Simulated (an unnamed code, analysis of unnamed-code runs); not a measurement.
# Migration in BaSnF6 (R-3): V_F hop (2.7 Å), charge +1

How high is the barrier when F changes place in BaSnF6 (R-3)? The case: V_F hop (2.7 Å), charge +1, in a cell of 64 host atoms with 1 F taken out.

Program: the unnamed code. Level of theory: plane-wave PAW DFT, PBEsol; nudged elastic band between two relaxed defect structures at fixed charge in a uniform background. Results are calculated unless marked as measured.

## (1) The structure

The cell holds 63 atoms: 8 Ba, 8 Sn and 47 F. Cell: a = 9.874 Å, b = 9.874 Å, c = 9.874 Å, α = 97.5°, β = 97.5°, γ = 97.5°. It derives from BaSnF6 (space group R-3). Nearest the centre at fractional (0.710, 0.606, 0.185): F51 at 1.33 Å, Sn50 at 1.47 Å, F55 at 2.36 Å, F52 at 2.57 Å, Ba49 at 2.58 Å, F39 at 2.64 Å, F40 at 3.20 Å, F54 at 3.21 Å. The cell carries charge +1.

The cell's shortest repeat is 9.9 Å.

## (2) Relaxation of the start point, charge +1

The ends come first: from an unrelaxed start the top is counted from too high an energy, and the barrier comes out too low. Small random displacements break the symmetry of the ideal sites, so that the defect can distort if it gains by it. The charge of +1 is set by the electron count, and a uniform background keeps the cell neutral.

The input, qp1_c64k1.start/input.yaml:

```yaml
crystal:
  lattice:
    - [7.42103037, 4.28453385, 4.90544117]
    - [-7.42103037, 4.28453385, 4.90544117]
    - [0.0, -8.5690678, 4.90544108]
  atoms:
    - { symbol: Ba, position: [0.0, 0.0, 0.0] }
    - { symbol: Sn, position: [0.25, 0.25, 0.25] }
    - { symbol: F, position: [0.12931009, 0.08510927, 0.28427488] }
    - { symbol: F, position: [0.28427488, 0.12931009, 0.08510927] }
    - { symbol: F, position: [0.41489073, 0.21572512, 0.37068991] }
    - { symbol: F, position: [0.21572512, 0.37068991, 0.41489073] }
    - { symbol: F, position: [0.37068991, 0.41489073, 0.21572512] }
    - { symbol: F, position: [0.08510927, 0.28427488, 0.12931009] }
    - { symbol: Ba, position: [0.0, 0.0, 0.5] }
    - { symbol: Sn, position: [0.25, 0.25, 0.75] }
    - { symbol: F, position: [0.12931009, 0.08510927, 0.78427488] }
    - { symbol: F, position: [0.28427488, 0.12931009, 0.58510927] }
    - { symbol: F, position: [0.41489073, 0.21572512, 0.87068991] }
    - { symbol: F, position: [0.21572512, 0.37068991, 0.91489073] }
    - { symbol: F, position: [0.37068991, 0.41489073, 0.71572512] }
    - { symbol: F, position: [0.08510927, 0.28427488, 0.62931009] }
    - { symbol: Ba, position: [0.0, 0.5, 0.0] }
    - { symbol: Sn, position: [0.25, 0.75, 0.25] }
    - { symbol: F, position: [0.12931009, 0.58510927, 0.28427488] }
    - { symbol: F, position: [0.28427488, 0.62931009, 0.08510927] }
    - { symbol: F, position: [0.41489073, 0.71572512, 0.37068991] }
    - { symbol: F, position: [0.21572512, 0.87068991, 0.41489073] }
    - { symbol: F, position: [0.37068991, 0.91489073, 0.21572512] }
    - { symbol: F, position: [0.08510927, 0.78427488, 0.12931009] }
    - { symbol: Ba, position: [0.0, 0.5, 0.5] }
    - { symbol: Sn, position: [0.25, 0.75, 0.75] }
    - { symbol: F, position: [0.12931009, 0.58510927, 0.78427488] }
    - { symbol: F, position: [0.28427488, 0.62931009, 0.58510927] }
    - { symbol: F, position: [0.41489073, 0.71572512, 0.87068991] }
    - { symbol: F, position: [0.21572512, 0.87068991, 0.91489073] }
    - { symbol: F, position: [0.37068991, 0.91489073, 0.71572512] }
    - { symbol: F, position: [0.08510927, 0.78427488, 0.62931009] }
    - { symbol: Ba, position: [0.5, 0.0, 0.0] }
    - { symbol: Sn, position: [0.75, 0.25, 0.25] }
    - { symbol: F, position: [0.62931009, 0.08510927, 0.28427488] }
    - { symbol: F, position: [0.78427488, 0.12931009, 0.08510927] }
    - { symbol: F, position: [0.91489073, 0.21572512, 0.37068991] }
    - { symbol: F, position: [0.71572512, 0.37068991, 0.41489073] }
    - { symbol: F, position: [0.87068991, 0.41489073, 0.21572512] }
    - { symbol: F, position: [0.58510927, 0.28427488, 0.12931009] }
    - { symbol: Ba, position: [0.5, 0.0, 0.5] }
    - { symbol: Sn, position: [0.75, 0.25, 0.75] }
    - { symbol: F, position: [0.62931009, 0.08510927, 0.78427488] }
    - { symbol: F, position: [0.78427488, 0.12931009, 0.58510927] }
    - { symbol: F, position: [0.91489073, 0.21572512, 0.87068991] }
    - { symbol: F, position: [0.71572512, 0.37068991, 0.91489073] }
    - { symbol: F, position: [0.87068991, 0.41489073, 0.71572512] }
    - { symbol: F, position: [0.58510927, 0.28427488, 0.62931009] }
    - { symbol: Ba, position: [0.5, 0.5, 0.0] }
    - { symbol: Sn, position: [0.75, 0.75, 0.25] }
    - { symbol: F, position: [0.78427488, 0.62931009, 0.08510927] }
    - { symbol: F, position: [0.91489073, 0.71572512, 0.37068991] }
    - { symbol: F, position: [0.71572512, 0.87068991, 0.41489073] }
    - { symbol: F, position: [0.87068991, 0.91489073, 0.21572512] }
    - { symbol: F, position: [0.58510927, 0.78427488, 0.12931009] }
    - { symbol: Ba, position: [0.5, 0.5, 0.5] }
    - { symbol: Sn, position: [0.75, 0.75, 0.75] }
    - { symbol: F, position: [0.62931009, 0.58510927, 0.78427488] }
    - { symbol: F, position: [0.78427488, 0.62931009, 0.58510927] }
    - { symbol: F, position: [0.91489073, 0.71572512, 0.87068991] }
    - { symbol: F, position: [0.71572512, 0.87068991, 0.91489073] }
    - { symbol: F, position: [0.87068991, 0.91489073, 0.71572512] }
    - { symbol: F, position: [0.58510927, 0.78427488, 0.62931009] }
total_charge: 1
basis:
  ecutwfc: 420
  xc_grid: 2
hamiltonian:
  xc: pbesol
kpoints:
  mp_grid: { grid: [1, 1, 1] }
scf:
  occupations: { method: fixed }
  max_iter: 120
output:
  forces: true
relax:
  f_tol: 0.02
  max_steps: 70
  random_displacement: { amplitude: 0.03, seed: 6917 }
```

Run with:

```bash
dft run input.yaml --threads 32 --pin off --max-ram 84787MiB --backend cuda --events-out ev --progress --plain --runs-dir out --max-vram 78GiB
```

Numbers of over 12 decimals in the logs are rounded to 6 here.

The program printed:

```text
[... repeated set-up lines and file paths are left out, and long positions are rounded to six places ...]
The last accepted step is kept in <dir> (removed where the run ends without a failure and the disk answers)
Engine: dft, aarch64-unknown-linux-gnu
Pseudopotentials: kind: paw
Pseudopotential: Ba, paw, valence charge 10, recommended cutoff 420 eV (normal), Ba.paw
Pseudopotential: Sn, paw, valence charge 14, recommended cutoff 420 eV (normal), Sn.paw
Pseudopotential: F, paw, valence charge 7, recommended cutoff 420 eV (normal), F.paw
Functional definition: PBEsol
  exchange = pbesol_x
  correlation = pbesol_c
[...]
Crystal: 63 atoms, lattice volume = 935.830 Å³
Basis set: ecut = 420 eV, 18341 PW (Γ), exchange–correlation on 144×144×144 points (8 copies of the dense FFT grid, shifted against one another)
Bands: 323, of which v1, the nominal top of the filled ones, is band 260 counted from 1 (259 counted from 0)
Symmetry: 1 space group operations
k-points: 1
Non-local potential: Ba, projectors of the file, l = 0: 3, l = 1: 2, l = 2: 2, l = 3: 2
Non-local potential: Sn, projectors of the file, l = 0: 2, l = 1: 2, l = 2: 2, l = 3: 2
Non-local potential: F, projectors of the file, l = 0: 2, l = 1: 2, l = 2: 1
PAW form: soft (Blöchl's): semilocal exchange-correlation on the pseudo side does not see the compensation charge
PAW frozen core: Ba, regenerated for the run's functional, and the local potential with it (the file was generated under x = pbe(κ = 0.804, μ = 0.219515), c = pbe(β = 0.066725))
PAW frozen core: Sn, regenerated for the run's functional, and the local potential with it (the file was generated under x = pbe(κ = 0.804, μ = 0.219515), c = pbe(β = 0.066725))
PAW frozen core: F, regenerated for the run's functional, and the local potential with it (the file was generated under x = pbe(κ = 0.804, μ = 0.219515), c = pbe(β = 0.066725))
PAW one-centre angular grid: Ba, 194 points (default); XC on 64 Gauss nodes
PAW one-centre angular grid: Sn, 590 points (default); XC on 64 Gauss nodes
PAW one-centre angular grid: F, 110 points (default); XC on 64 Gauss nodes
Initial density: superposition of atomic densities (neutral atoms scaled as one to the charged cell's electrons: chi_scale 0, normalization atom), corrected by the library's trained network
Initial wavefunctions: pseudopotential atomic-orbital guess
[...]
Functional: x = pbesol(κ = 0.804, μ = 0.123457), c = pbesol(β = 0.046)
SCF iter   1: F=—  HF=-132187.994219 eV  |F-HF|=—  |Δ(HF+E_count)|=         —  Δρ=1.04e-2  dr2=1.33e0  ethr=1.77e-3  ⟨swp⟩=5.0  Hψ=1175  notcnv=0  defer=58
preconditioner: auto → Resta (q_TF=auto, 2.474 Å⁻¹)  ε∞=3.2  [insulator: Δε(μ)=3.457 eV  Ē_g=18.572 eV  n_scr=224 (ndim 8)  ℏωp=27.7 eV  f_vac=0.070  ε∞_Penn≈3.2]
SCF iter   2: F=—  HF=-132187.630665 eV  |F-HF|=—  |Δ(HF+E_count)|=   3.64e-1  Δρ=3.38e-3  dr2=3.12e-1  ethr=2.56e-4  ⟨swp⟩=3.0  Hψ=602  notcnv=0  defer=61
[...]
SCF iter   9: F=-132187.517720 eV  HF=-132187.517719 eV  |F-HF|=1.06e-6  |Δ(HF+E_count)|=   2.90e-6  Δρ=9.80e-6  dr2=9.52e-7  ethr=1.92e-9  ⟨swp⟩=5.0  Hψ=1038  notcnv=0
SCF 1 converged in 9 iterations: F = -132187.517720 eV  dr2 = 9.52e-7
  greatest PAW one-centre occupation: 0.998 electrons in one spin orbital (limit 2), on the Sn atom at site 17 (counted from 0), in its partial waves of l = 2
relax step   1: F+E_penalty+E_count = -132187.51771964 eV  Δ(F+E_penalty+E_count) = +0.000e0 eV  max|allowed force component| = 2.346e0 eV/Å  Δτ_max = 0.0000 Å  (9 SCF iters, dr2 threshold 1.00e-5 eV, accepted)
[... the SCF cycles and remarks between the steps are left out from here to the last step ...]
relax step   2: F+E_penalty+E_count = -132188.49034254 eV  Δ(F+E_penalty+E_count) = -9.726e-1 eV  max|allowed force component| = 8.520e-1 eV/Å  Δτ_max = 0.1950 Å  (7 SCF iters, dr2 threshold 1.00e-4 eV, accepted)
relax step   3: F+E_penalty+E_count = -132188.74011722 eV  Δ(F+E_penalty+E_count) = -2.498e-1 eV  max|allowed force component| = 4.015e-1 eV/Å  Δτ_max = 0.1093 Å  (6 SCF iters, dr2 threshold 4.54e-5 eV, accepted)
relax step   4: F+E_penalty+E_count = -132188.84324829 eV  Δ(F+E_penalty+E_count) = -1.031e-1 eV  max|allowed force component| = 1.113e-1 eV/Å  Δτ_max = 0.1544 Å  (7 SCF iters, dr2 threshold 2.13e-5 eV, accepted)
relax step   5: F+E_penalty+E_count = -132188.84925517 eV  Δ(F+E_penalty+E_count) = -6.007e-3 eV  max|allowed force component| = 6.170e-2 eV/Å  Δτ_max = 0.1395 Å  (7 SCF iters, dr2 threshold 9.52e-7 eV, accepted)
relax step   6: F+E_penalty+E_count = -132188.85308286 eV  Δ(F+E_penalty+E_count) = -3.828e-3 eV  max|allowed force component| = 2.595e-2 eV/Å  Δτ_max = 0.0786 Å  (8 SCF iters, accepted)
[...]
SCF 7 converged in 7 iterations: F = -132188.854431 eV  dr2 = 9.73e-8
relax step   7: F+E_penalty+E_count = -132188.85443108 eV  Δ(F+E_penalty+E_count) = -1.348e-3 eV  max|allowed force component| = 1.021e-2 eV/Å  Δτ_max = 0.0373 Å  (7 SCF iters, accepted)
SCF converged after 7 iterations
[...]
- { symbol: F, position: [0.381129, 0.417767, 0.220423] }
    - { symbol: F, position: [0.093147, 0.287821, 0.130175] }
    - { symbol: Ba, position: [0.007111, 0.005186, 0.505669] }
    - { symbol: Sn, position: [0.249236, 0.248046, 0.747003] }
    - { symbol: F, position: [0.130515, 0.081812, 0.780226] }
    - { symbol: F, position: [0.284310, 0.129562, 0.581832] }
    - { symbol: F, position: [0.414876, 0.214638, 0.866232] }
    - { symbol: F, position: [0.215260, 0.367460, 0.912198] }
    - { symbol: F, position: [0.369332, 0.414921, 0.715397] }
    - { symbol: F, position: [0.084710, 0.282059, 0.626975] }
    - { symbol: Ba, position: [0.003737, 0.496380, -0.001495] }
    - { symbol: Sn, position: [0.252964, 0.746264, 0.249975] }
    - { symbol: F, position: [0.130589, 0.584574, 0.287523] }
    - { symbol: F, position: [0.280653, 0.624579, 0.082542] }
    - { symbol: F, position: [0.420486, 0.705086, 0.364217] }
    - { symbol: F, position: [0.223022, 0.868149, 0.416317] }
    - { symbol: F, position: [0.373609, 0.910153, 0.213775] }
    - { symbol: F, position: [0.084357, 0.783623, 0.135329] }
    - { symbol: Ba, position: [0.000570, 0.499343, 0.499646] }
    - { symbol: Sn, position: [0.248226, 0.751781, 0.750024] }
    - { symbol: F, position: [0.128072, 0.585942, 0.782858] }
    - { symbol: F, position: [0.284681, 0.631932, 0.585827] }
    - { symbol: F, position: [0.412984, 0.717196, 0.871277] }
    - { symbol: F, position: [0.213478, 0.871105, 0.915636] }
    - { symbol: F, position: [0.368529, 0.917534, 0.717037] }
    - { symbol: F, position: [0.083518, 0.785970, 0.628350] }
    - { symbol: Ba, position: [0.497156, 0.004369, -0.003850] }
    - { symbol: Sn, position: [0.748956, 0.253388, 0.245454] }
    - { symbol: F, position: [0.631371, 0.085858, 0.279769] }
    - { symbol: F, position: [0.786227, 0.132486, 0.082404] }
    - { symbol: F, position: [0.906860, 0.221521, 0.377012] }
    - { symbol: F, position: [0.705177, 0.389374, 0.395436] }
    - { symbol: F, position: [0.877254, 0.413253, 0.212648] }
    - { symbol: F, position: [0.585498, 0.286759, 0.121879] }
    - { symbol: Ba, position: [0.498693, -0.000177, 0.500524] }
    - { symbol: Sn, position: [0.752399, 0.247532, 0.749007] }
    - { symbol: F, position: [0.632622, 0.084308, 0.787794] }
    - { symbol: F, position: [0.784598, 0.122037, 0.586058] }
    - { symbol: F, position: [0.920225, 0.217816, 0.868889] }
    - { symbol: F, position: [0.718679, 0.371990, 0.911223] }
    - { symbol: F, position: [0.869586, 0.410831, 0.707560] }
    - { symbol: F, position: [0.587164, 0.280393, 0.626974] }
    - { symbol: Ba, position: [0.491056, 0.493625, -0.012473] }
    - { symbol: Sn, position: [0.762257, 0.770751, 0.239362] }
    - { symbol: F, position: [0.765735, 0.611713, 0.102374] }
    - { symbol: F, position: [0.908894, 0.716318, 0.363357] }
    - { symbol: F, position: [0.712486, 0.863779, 0.408023] }
    - { symbol: F, position: [0.879034, 0.932856, 0.210454] }
    - { symbol: F, position: [0.575958, 0.761905, 0.143781] }
    - { symbol: Ba, position: [0.494756, 0.497389, 0.512541] }
    - { symbol: Sn, position: [0.748834, 0.749941, 0.755797] }
    - { symbol: F, position: [0.625255, 0.583397, 0.783872] }
    - { symbol: F, position: [0.783773, 0.633692, 0.587902] }
    - { symbol: F, position: [0.908083, 0.709474, 0.880087] }
    - { symbol: F, position: [0.710689, 0.860531, 0.927086] }
    - { symbol: F, position: [0.872098, 0.915605, 0.728242] }
    - { symbol: F, position: [0.586844, 0.788736, 0.634355] }
```

Wall time 4 s (1 × NVIDIA GB200 with 32 threads of Arm Neoverse V2, shared host); peak memory 1.1 GiB.

Step by step:

| step | energy less that of the first step (eV) | largest force component (eV/Å) |
| --- | --- | --- |
| 1 | 0.0000 | 2.3463 |
| 2 | -0.9726 | 0.8520 |
| 3 | -1.2224 | 0.4015 |
| 4 | -1.3255 | 0.1113 |
| 5 | -1.3315 | 0.0617 |
| 6 | -1.3354 | 0.0260 |
| 7 | -1.3367 | 0.0102 |

The atoms that moved most (Å, from the sites as typed, ahead of the random displacement, the mean shift of all atoms taken out):

| atom | dx | dy | dz | length |
| --- | --- | --- | --- | --- |
| F51 | -0.010 | -0.305 | -0.094 | 0.319 |
| F38 | -0.220 | 0.200 | -0.057 | 0.303 |
| F55 | 0.095 | -0.261 | -0.085 | 0.290 |
| Sn50 | -0.066 | 0.231 | 0.108 | 0.263 |
| F54 | -0.074 | 0.156 | 0.101 | 0.201 |
| F61 | 0.035 | -0.171 | -0.016 | 0.176 |
| Ba56 | -0.023 | -0.143 | 0.021 | 0.146 |
| Ba49 | -0.022 | 0.039 | -0.138 | 0.145 |

Neighbours of F51 at the end:

| atom | distance (Å) |
| --- | --- |
| Sn50 | 1.942 |
| F55 | 2.577 |
| F39 | 2.653 |
| F52 | 2.773 |
| F46 | 2.776 |
| Ba49 | 2.835 |
| F60 | 2.953 |
| Ba17 | 2.981 |

Read from the output:

```
free energy                                                                                       : -132188.8544 eV
r.m.s. move of the farther half of the atoms                                                      : 0.05967 Å
largest move from the ideal geometry of this structure, a common shift of the far atoms taken out : 0.3176 Å
```

The relaxation gained 1.337 eV and ended with a largest force component of 0.010 eV/Å.

## (3) Relaxation of the end point, charge +1

The end point is relaxed in the same cell and settings, so that the two energies compare. Atoms more than 3.2 Å from the middle of the hop start where the first relaxation left them, the nearer ones on or close to their ideal places, with small random displacements.

The input, qp1_c64k1.end/input.yaml:

```yaml
crystal:
  lattice:
    - [7.42103037, 4.28453385, 4.90544117]
    - [-7.42103037, 4.28453385, 4.90544117]
    - [0.0, -8.5690678, 4.90544108]
  atoms:
    - { symbol: Ba, position: [0.00780406, 0.00759036, -0.00302487] }
    - { symbol: Sn, position: [0.25495132, 0.25290569, 0.25244637] }
[... 4 atom lines left out ...]
    - { symbol: F, position: [0.37972318, 0.41732972, 0.2202847] }
[... 30 atom lines left out ...]
    - { symbol: F, position: [0.70377043, 0.38893672, 0.39529768] }
    - { symbol: F, position: [0.87068991, 0.41489073, 0.21572512] }
    - { symbol: F, position: [0.58409217, 0.28632231, 0.12174079] }
[... 5 atom lines left out ...]
    - { symbol: F, position: [0.71727328, 0.37155363, 0.9110842] }
[... 2 atom lines left out ...]
    - { symbol: Ba, position: [0.5, 0.5, 0.0] }
    - { symbol: Sn, position: [0.75, 0.75, 0.25] }
    - { symbol: F, position: [0.635119, 0.58194, 0.284689] }
    - { symbol: F, position: [0.91489073, 0.71572512, 0.37068991] }
    - { symbol: F, position: [0.71108013, 0.86334241, 0.40788487] }
    - { symbol: F, position: [0.87762741, 0.93241886, 0.21031502] }
    - { symbol: F, position: [0.58510927, 0.78427488, 0.12931009] }
[... 7 atom lines left out ...]
    - { symbol: F, position: [0.58543804, 0.78829953, 0.63421639] }
total_charge: 1
basis:
  ecutwfc: 420
  xc_grid: 2
hamiltonian:
  xc: pbesol
kpoints:
  mp_grid: { grid: [1, 1, 1] }
scf:
  occupations: { method: fixed }
  max_iter: 120
output:
  forces: true
relax:
  f_tol: 0.02
  max_steps: 70
  random_displacement: { amplitude: 0.01, seed: 6917 }
```

The program printed:

```text
[...]
Crystal: 63 atoms, lattice volume = 935.830 Å³
Basis set: ecut = 420 eV, 18341 PW (Γ), exchange–correlation on 144×144×144 points (8 copies of the dense FFT grid, shifted against one another)
Bands: 323, of which v1, the nominal top of the filled ones, is band 260 counted from 1 (259 counted from 0)
Symmetry: 1 space group operations
k-points: 1
[...]
SCF iter   1: F=—  HF=-132187.906568 eV  |F-HF|=—  |Δ(HF+E_count)|=         —  Δρ=1.03e-2  dr2=1.18e0  ethr=1.77e-3  ⟨swp⟩=5.0  Hψ=1166  notcnv=0  defer=61
[...]
SCF iter   2: F=—  HF=-132187.584590 eV  |F-HF|=—  |Δ(HF+E_count)|=   3.22e-1  Δρ=3.21e-3  dr2=2.50e-1  ethr=2.27e-4  ⟨swp⟩=3.0  Hψ=609  notcnv=0  defer=61
[...]
SCF iter   8: F=-132187.494394 eV  HF=-132187.494380 eV  |F-HF|=1.38e-5  |Δ(HF+E_count)|=   4.27e-5  Δρ=2.32e-5  dr2=6.58e-6  ethr=1.92e-9  ⟨swp⟩=4.0  Hψ=1310  notcnv=0
[...]
- { symbol: F, position: [0.366162, 0.414529, 0.714856] }
    - { symbol: F, position: [0.081621, 0.284077, 0.629741] }
    - { symbol: Ba, position: [0.012426, 0.494264, -0.002896] }
    - { symbol: Sn, position: [0.255829, 0.748328, 0.250089] }
[...]
- { symbol: Ba, position: [0.000265, 0.498326, 0.499858] }
    - { symbol: Sn, position: [0.248841, 0.751999, 0.747461] }
[...]
- { symbol: Ba, position: [0.498112, 0.003320, -0.003735] }
    - { symbol: Sn, position: [0.749829, 0.252706, 0.246057] }
[...]
- { symbol: Ba, position: [0.496969, 0.008760, 0.507821] }
    - { symbol: Sn, position: [0.752145, 0.255859, 0.753228] }
[...]
- { symbol: Ba, position: [0.487142, 0.490754, -0.006170] }
    - { symbol: Sn, position: [0.738954, 0.762092, 0.269972] }
[...]
- { symbol: Ba, position: [0.495691, 0.496799, 0.504112] }
    - { symbol: Sn, position: [0.745087, 0.748333, 0.753323] }
[...]
- { symbol: F, position: [0.894939, 0.704656, 0.889556] }
    - { symbol: F, position: [0.711660, 0.876627, 0.912780] }
    - { symbol: F, position: [0.876652, 0.906364, 0.721561] }
    - { symbol: F, position: [0.582184, 0.785259, 0.631861] }
[key lines of the parts left out:]
SCF converged after 7 iterations
```

The job ended after 3.8 s (1 × NVIDIA GB200 with 32 threads; peak memory 1.1 GiB).

The steps of the relaxation:

| step | energy less that of the first step (eV) | largest force component (eV/Å) |
| --- | --- | --- |
| 1 | 0.0000 | 1.9250 |
| 2 | -1.0214 | 0.7077 |
| 3 | -1.2879 | 0.4404 |
| 4 | -1.3531 | 0.1018 |
| 5 | -1.3593 | 0.0199 |
| 6 | -1.3593 | 0.0200 |
| 7 | -1.3600 | 0.0155 |

The atoms that moved most (Å, from the sites as typed, ahead of the random displacement):

| atom | dx | dy | dz | length |
| --- | --- | --- | --- | --- |
| F55 | 0.261 | 0.141 | -0.103 | 0.314 |
| F54 | 0.064 | -0.205 | -0.174 | 0.276 |
| F53 | -0.125 | -0.148 | 0.187 | 0.269 |
| Sn50 | -0.173 | -0.167 | 0.103 | 0.261 |
| F51 | 0.112 | 0.211 | -0.103 | 0.260 |
| F38 | 0.189 | -0.152 | 0.043 | 0.246 |
| F61 | -0.106 | 0.202 | 0.023 | 0.229 |
| F60 | -0.056 | -0.152 | -0.033 | 0.165 |

Neighbours of F51 at the end:

| atom | distance (Å) |
| --- | --- |
| Sn50 | 1.941 |
| F55 | 2.576 |
| F38 | 2.735 |
| F52 | 2.775 |
| Ba49 | 2.846 |
| F21 | 2.870 |
| F39 | 2.889 |
| F7 | 2.904 |

This step gave:

| Item | Value |
| --- | --- |
| free energy | -132188.8544 eV |
| r.m.s. move of the farther half of the atoms | 0.05982 Å |
| largest move from the ideal geometry of this structure, a common shift of the far atoms taken out | 0.3256 Å |

The relaxation gained 1.360 eV and ended with a largest force component of 0.016 eV/Å. The end lies within 1 meV of the start.

(Part 1 of 2 ends here.)

[Logs are printed without paths, hosts, clocks, repeated set-up lines and the standing remarks that a program may print on its own settings, such as how far it seeks lower states.]

[Hosts, paths, dates, database ids (printed as entryN), source tags and the programs' standing remarks are cut or masked in the printed files.]
